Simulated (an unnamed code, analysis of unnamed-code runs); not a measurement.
# SiO2 (P3_121): V_Si-H, q = +1, part 2 of 2

Wanted: the geometry of V_Si-H at charge +1 in SiO2 (P3_121), and the states that it brings. We take a cell of 72 host atoms with 1 Si taken out and 1 H put in.

unnamed code; plane-wave PAW DFT, PBE; relaxation and single points of a defect supercell at fixed charge in a uniform background.

So far. Step 2 (Relaxation, PBE): Among the atoms that came to bonding distance: O13–O4 1.36 Å (from 2.68).

### Step 3. Single point

Level of this step: plane-wave PAW DFT, PBE; single point of a charged defect supercell on the structure relaxed with PBE; PAW set soft_1 (unnamed code).

This run also reports how far each state near the gap is spread.

qp1.point/input.yaml reads:

```yaml
crystal:
  checkpoint: "../qp1.relax_smeared.run"
  host: checkpoint
total_charge: 1
basis:
  ecutwfc: 420
  xc_grid: 2
hamiltonian:
  xc: pbe
  pseudopotentials: { kind: paw, paw: { folder: soft_1 } }
kpoints:
  mp_grid: { grid: [1, 1, 1] }
scf:
  occupations: { method: fermi_dirac, width: 0.01 }
  max_iter: 60
output:
  forces: true
  eigenvalues: true
  charged_corrections:
    epsilon: [2.49, 2.49, 2.52]
    static_epsilon: [4.64, 4.64, 4.86]
    defect_position: [0.261765, 0.261765, 0.5]
  eigenstates: { localisation: true }
  populations: true
  band_densities: [{ bands: [v1, v1] }, { bands: [c1, c1] }]
  write_density: true
  write_potential: true
  volumetric_format: npy
checkpoint:
  read: "../qp1.relax_smeared.run"
  write: "../qp1.point.run"
  compress: false
  write_wavefunctions: false
  write_every: 100000
```

Launch:

```bash
$ dft run input.yaml --threads 4 --pin off --max-ram 7536MiB --backend cpu --events-out ev --progress --plain --runs-dir out
```

Numbers of over 12 decimals in the logs are rounded to 6 here.

The program printed:

```text
[...]
crystal.checkpoint: the structure is that of <dir>, a `relax` run, at its step 37: its result, under pbe at a charge of 1 e; 72 atoms read, 0 with a starting moment; crystal.structure_sha256 for this input is
[...]
Crystal: 72 atoms, lattice volume = 962.188 Å³
Basis set: ecut = 420 eV, 18793 PW (Γ), exchange–correlation on 144×144×150 points (8 copies of the dense FFT grid, shifted against one another)
Bands: 262, of which v1, the nominal top of the filled ones, is band 190 counted from 1 (189 counted from 0)
Symmetry: 1 space group operations
[...]
k-points: 1
[...]
Stability of the state it starts from, as read at its close in the unpolarized treatment: not read negative (Ritz values of 1 − χ₀K, real part plus size of imaginary part, from 1.0 to 1.1, by its mixing steps under no symmetry)
[...]
SCF iter   1: F=—  HF=-41948.709855 eV  |F-HF|=—  |Δ(HF+E_count)|=         —  Δρ=2.12e-6  dr2=5.37e-8  ethr=4.47e-11  ⟨swp⟩=4.0  Hψ=624  notcnv=0
[...]
SCF iter   3: F=-41948.709855 eV  HF=-41948.709855 eV  |F-HF|=7.09e-8  |Δ(HF+E_count)|=   2.71e-9  Δρ=2.46e-6  dr2=7.85e-8  ethr=1.41e-11  ⟨swp⟩=7.0  Hψ=1494  notcnv=0
SCF 1 converged in 3 iterations: F = -41948.709855 eV  dr2 = 7.85e-8
[...]
SCF converged after 3 iterations
Free energy (F): -41948.709855 eV
[...]
Internal energy: -41948.707174 eV  (E = F + TS)
E sigma→0 (E₀):  -41948.708514 eV
Entropy (-TS):   -0.002681 eV (-0.037 meV/atom)
Fermi energy:    2.009593 eV
[...]
--- Forces (eV/Å), atoms counted from 1 ---
  atom   1  Si    -0.00005696     0.00024485     0.00145208
  atom   2  Si     0.00420230    -0.00061669     0.00312183
  [... 1 atom left out ...]
  atom   4  O     -0.00226114     0.00119875    -0.00005374
  [... 1 atom left out ...]
  atom   6  O      0.00406179     0.00646567    -0.00240797
  [... 2 atoms left out ...]
  atom   9  O      0.00081275    -0.00432786     0.00589865
  [... 1 atom left out ...]
  atom  11  Si     0.00757438    -0.00125588    -0.00296916
  [... 1 atom left out ...]
  atom  13  O      0.00128129    -0.00248174    -0.00538688
  [... 1 atom left out ...]
  atom  15  O     -0.00113549    -0.00035994    -0.00007986
  [... 13 atoms left out ...]
  atom  29  Si    -0.00067737     0.00364115     0.00305912
  [... 7 atoms left out ...]
  atom  37  Si     0.00015056    -0.00097264    -0.00408748
  [... 34 atoms left out ...]
  atom  72  H      0.00016530     0.00385783    -0.00217339
  max |Σ_I F_I| component: 7.18e-5 eV/Å
[...]
F Makov-Payne    = n/a  (the rows are of the electrons' constant alone; dft place-levels tells what screens the charge)
[...]
--- Band table (eV) ---
[...]
--- Löwdin populations: 72 sites ---
  site symbol       q [e]
     0     Si      2.2609
     1     Si      2.2560
  [... 1 atom left out ...]
     3      O      6.1275
  [... 1 atom left out ...]
     5      O      6.7348
  [... 2 atoms left out ...]
     8      O      6.6787
  [... 1 atom left out ...]
    10     Si      2.2883
  [... 1 atom left out ...]
    12      O      6.1553
  [... 1 atom left out ...]
    14      O      6.5908
  [... 13 atoms left out ...]
    28     Si      2.2563
  [... 7 atoms left out ...]
    36     Si      2.2697
  [... 34 atoms left out ...]
    71      H      0.6061
  spilling = 0.013335 (of n_electrons = 380.000000)
--- Band densities, each state counted as filled ---
  window                                       electrons  max residual (eV)  cut levels
  bands: [v1, v1]                               2.000000             3.3e-9           0
  bands: [c1, c1]                               2.000000             1.2e-7           0
```

Elapsed: 6.9 s, on 4 threads of Arm Neoverse V1, shared host; peak memory 1 GiB.

In the SCF lines HF is the Harris–Foulkes energy and dr2 the Hartree energy of the density residual, in eV; the loop may stop once dr2 is under the threshold and the program's other checks hold. Hψ counts applications of the Hamiltonian.

From eigenstates.tsv, first k-point; energies on the run's zero. The participation number counts the atoms that a state is spread over, of 72; bands count from 0.

```tsv
spin	band	energy (eV)	occupation	participation	largest share on	share
both	184	1.687	2.00	27.5	O66	0.08
both	185	1.780	2.00	28.0	O40	0.08
both	186	1.803	2.00	26.6	O57	0.09
both	187	1.814	2.00	22.3	O24	0.10
both	188	1.921	2.00	7.9	O9	0.25
both	189	1.966	1.98	3.8	O15	0.49
both	190	2.053	0.03	6.6	O15	0.25
both	191	6.795	0.00	4.9	O4	0.31
both	192	7.398	0.00	64.2	Si29	0.03
both	193	8.993	0.00	15.5	Si2	0.16
both	194	9.143	0.00	21.3	Si29	0.14
```

Under PBE at the zone centre alone, the highest filled state is spread over 4 of 72 atoms, and the lowest empty one, 0.09 eV above it, is spread over 7 of 72 atoms.

Löwdin populations of the atoms near the centre, and their excess over far atoms of the same element, which can also hold differences between inequivalent host sites (the log counts sites from 0):

```tsv
atom	distance from the centre (Å)	electrons	excess
H72	0.87	0.606	-
O9	1.51	6.679	-0.071
O15	1.56	6.591	-0.159
O4	1.63	6.128	-0.622
O13	1.69	6.155	-0.594
Si37	3.04	2.270	0.008
Si2	3.07	2.256	-0.006
Si11	3.08	2.288	0.026
```

Smooth density of the highest filled band in the ac plane at fractional y = 0.262, through the centre, with atoms of Si and O and H within 0.45 Å of it.

Values in units of 1e-2 Å⁻³, 13 rows by 16 columns, each cell a mean:
```
0.0 0.0 0.0 0.0 0.0 0.1 1.3 0.5 0.0 0.0 0.0 0.0 0.0 0.0 0.1 0.0
0.0 0.0 0.0 0.0 0.0 0.0 0.1 0.0 0.0 0.0 0.1 0.1 0.0 0.0 0.1 0.0
0.0 0.0 0.0 0.0 0.0 0.0 0.0 0.0 0.0 0.0 0.0 0.0 0.0 0.0 0.0 0.0
0.0 0.0 0.1 0.3 0.4 0.1 0.0 0.0 0.0 0.0 0.0 0.0 0.0 0.0 0.0 0.0
0.0 0.0 0.2 1.0 0.7 0.4 0.3 0.0 0.0 0.0 0.0 0.0 0.0 0.0 0.0 0.0
0.1 0.3 0.1 0.2 0.5 1.8 0.8 0.1 0.0 0.0 0.0 0.0 0.0 0.0 0.0 0.0
0.2 1.2 0.3 0.0 0.1 0.7 0.5 0.0 0.0 0.0 0.0 0.0 0.0 0.0 0.0 0.0
0.0 0.2 0.1 0.0 0.1 7.3 6.1 0.2 0.0 0.1 0.3 0.1 0.0 0.1 0.0 0.0
0.0 0.0 0.0 0.0 0.2 1.7 1.0 0.1 0.0 0.0 0.0 0.0 0.0 0.0 0.0 0.0
0.0 0.0 0.0 0.0 0.0 0.1 0.1 0.0 0.1 0.2 0.0 0.0 0.0 0.0 0.0 0.0
0.0 0.0 0.0 0.0 0.0 0.0 0.0 0.0 0.1 0.2 0.0 0.0 0.0 0.0 0.0 0.0
0.0 0.0 0.0 0.0 0.0 0.0 0.0 0.0 0.0 0.0 0.0 0.0 0.0 0.0 0.0 0.0
0.0 0.0 0.0 0.0 0.0 0.0 0.1 0.0 0.0 0.0 0.0 0.0 0.0 0.0 0.0 0.0
```
Columns run along a (10.0 Å), rows up along c (11.0 Å). Atoms in or near the plane, at fractional coordinates: Si at (0.26, 0.00), Si at (0.01, 0.34), O at (0.10, 0.49), O at (0.37, 0.40), Si at (0.00, 0.83), O at (0.42, 0.94), Si at (0.77, 0.00), Si at (0.48, 0.33), O at (0.59, 0.42), O at (0.88, 0.41), Si at (0.74, 0.50), Si at (0.50, 0.84), O at (0.92, 0.93), H at (0.32, 0.48).

Smooth density of the lowest empty band in the ac plane at fractional y = 0.262, through the centre, with atoms of Si and O and H within 0.45 Å of it.

Ten steps, logarithmic in the rise over the least value, from '_' (0.00 × 1e-1 Å⁻³) to '@' (5.43 × 1e-1 Å⁻³), each cell a mean:
```
______________________....______________________________
______________________..____________..__________________
________________________________________________________
________________________________________________________
________________________________________________________
________________________________________________________
________________....____________________________________
______________..::::..__________________________________
______________::----::..________________________________
________________::::::..________________________________
::--::----..____________________________________________
==##%%@@%%==__________________________________________..
==##%%@@@@++..______::::..____..::..____________----....
--==--==++::____..::==--..____..::....______::--++**--__
....____..______--****::__________..::..__..--++++--::__
________________::====..____________________..--::..____
________________......________________________..________
________________________________________________________
________________________________________________________
________________________________________________________
________________________________________________________
________________________________________________________
________________________________________________________
________________________________________________________
```
Columns run along a (10.0 Å), rows up along c (11.0 Å). Atoms in or near the plane, at fractional coordinates: Si at (0.26, 0.00), Si at (0.01, 0.34), O at (0.10, 0.49), O at (0.37, 0.40), Si at (0.00, 0.83), O at (0.42, 0.94), Si at (0.77, 0.00), Si at (0.48, 0.33), O at (0.59, 0.42), O at (0.88, 0.41), Si at (0.74, 0.50), Si at (0.50, 0.84), O at (0.92, 0.93), H at (0.32, 0.48).

Electrostatic potential energy in the ac plane at fractional y = 0.262, through the centre, with atoms of Si and O and H within 0.45 Å of it. With pseudopotentials it is smooth inside the atoms' cores, unlike the true potential.

Ten even steps from '_' (-33 eV) to '@' (9 eV), each cell a mean:
```
@@@@@@%%##==......::::..--%%@@@@@@%%##==..::..::----++%%
####%%++--==++==++++..____++**##%%**==++++====++..__..**
..::++==::==%%%%%%%%**----::....++**==**%%%%%%%%++::::::
--__::**##@@@@@@@@@@@@%%==..--..::##%%@@@@@@@@@@@@##==__
..__--##@@@@@@@@@@@@@@%%++....__--##@@@@@@@@@@@@@@%%==__
==++##%%@@@@@@@@@@@@@@@@%%**++++##%%@@@@@@@@@@@@@@%%##++
%%%%@@@@@@@@@@@@@@@@@@@@@@@@%%%%@@@@@@@@@@@@@@@@@@@@@@%%
@@@@@@@@@@@@@@@@@@@@@@@@@@@@@@@@@@@@@@@@@@@@@@@@@@@@@@@@
@@@@@@@@@@@@@@@@@@@@@@@@@@@@@@@@@@@@@@@@@@@@@@@@@@@@@@@@
@@@@@@@@@@@@@@@@@@@@@@@@@@@@@@@@@@@@%%##****##%%@@@@@@@@
@@%%**++%%@@@@@@@@@@@@@@@@@@@@@@@@%%##--....::**%%@@@@@@
@@==____::%%@@@@%%##%%@@@@@@@@@@@@%%++..--==__++%%@@@@@@
%%--____--%%@@@@##--==%%@@@@@@@@##++++::......==++##%%%%
++++==++%%@@@@@@**..__--##%%%%##--..::++====++..__..++**
..__==##%%@@@@@@++______==--::====--++%%%%%%##::__..--..
**..::**%%@@@@@@@@++--==......__++%%@@@@@@@@@@%%##**::..
....==##@@@@@@@@@@@@%%**::......++%%@@@@@@@@@@@@@@##==__
++**##%%@@@@@@@@@@@@@@%%**----++##@@@@@@@@@@@@@@@@%%##**
%%@@@@@@@@@@@@@@@@@@@@@@%%%%%%%%@@@@@@@@@@@@@@@@@@@@@@%%
@@@@@@@@@@@@@@@@@@@@@@@@@@@@@@@@@@@@@@@@@@@@@@@@@@@@@@@@
@@@@@@@@@@@@@@@@@@@@@@@@@@@@@@@@@@@@@@@@@@@@@@@@@@@@@@@@
@@@@@@@@@@%%##**##%%@@@@@@@@@@@@@@@@@@%%##**##%%@@@@@@@@
@@@@@@@@%%**::....==%%@@@@@@@@@@@@@@%%**::....==%%@@@@@@
@@@@@@@@%%--..++::..**%%@@@@@@@@@@@@%%--..++::..**%%@@@@
```
Columns run along a (10.0 Å; values clipped at the 3rd and 97th percentile), rows up along c (11.0 Å). Atoms in or near the plane, at fractional coordinates: Si at (0.26, 0.00), Si at (0.01, 0.34), O at (0.10, 0.49), O at (0.37, 0.40), Si at (0.00, 0.83), O at (0.42, 0.94), Si at (0.77, 0.00), Si at (0.48, 0.33), O at (0.59, 0.42), O at (0.88, 0.41), Si at (0.74, 0.50), Si at (0.50, 0.84), O at (0.92, 0.93), H at (0.32, 0.48).

### Step 4. Summary of results

```
charge                                                                 : +1
total moment                                                           : none, the run has no spin polarisation
energy gained in the first finished relaxation of this state as set up : 4.84 eV, from the start as set up
largest displacement from the places given at the start                : 1.30 Å
atoms nearest to the centre                                            : H 0.87, O 1.51, O 1.56, O 1.63, O 1.69, Si 3.04, Si 3.07, Si 3.08, Si 3.09 Å
highest filled state at the first k-point                              : spread over 4 of 72 atoms
lowest empty state at the first k-point                                : 0.09 eV above it, spread over 7 of 72 atoms
```

In words: At charge +1 the cell relaxes by 4.84 eV from its start (a figure that depends in part on that start) in its first finished relaxation; after the last one (PBE) atoms stand up to 1.30 Å from the places given at the start; at the first k-point the highest filled state is spread over 4 of 72 atoms and the lowest empty one lies 0.09 eV above it. The energy fell by 4.844 eV from the randomly displaced start; against the sites as typed, O4 ends farthest off, by 1.30 Å, once the mean shift is taken out. Keep in mind: sampling at the zone centre alone can move energies of charged and open-shell states by tenths of an eV or more in cells of this size; PBE makes the gap too small and tends to spread out bound carriers.

[Logs are printed without paths, hosts, clocks, repeated set-up lines and the standing remarks that a program may print on its own settings, such as how far it seeks lower states.]

[Hosts, paths, dates, database ids (printed as entryN), source tags and the programs' standing remarks are cut or masked in the printed files.]

[A defect's name tells the site on which it was built; relaxed atoms can leave that site.]

[For some hosts the program warned that the k-mesh of the response run may be too coarse for force constants and the static dielectric constant; such warnings are not shown here.]
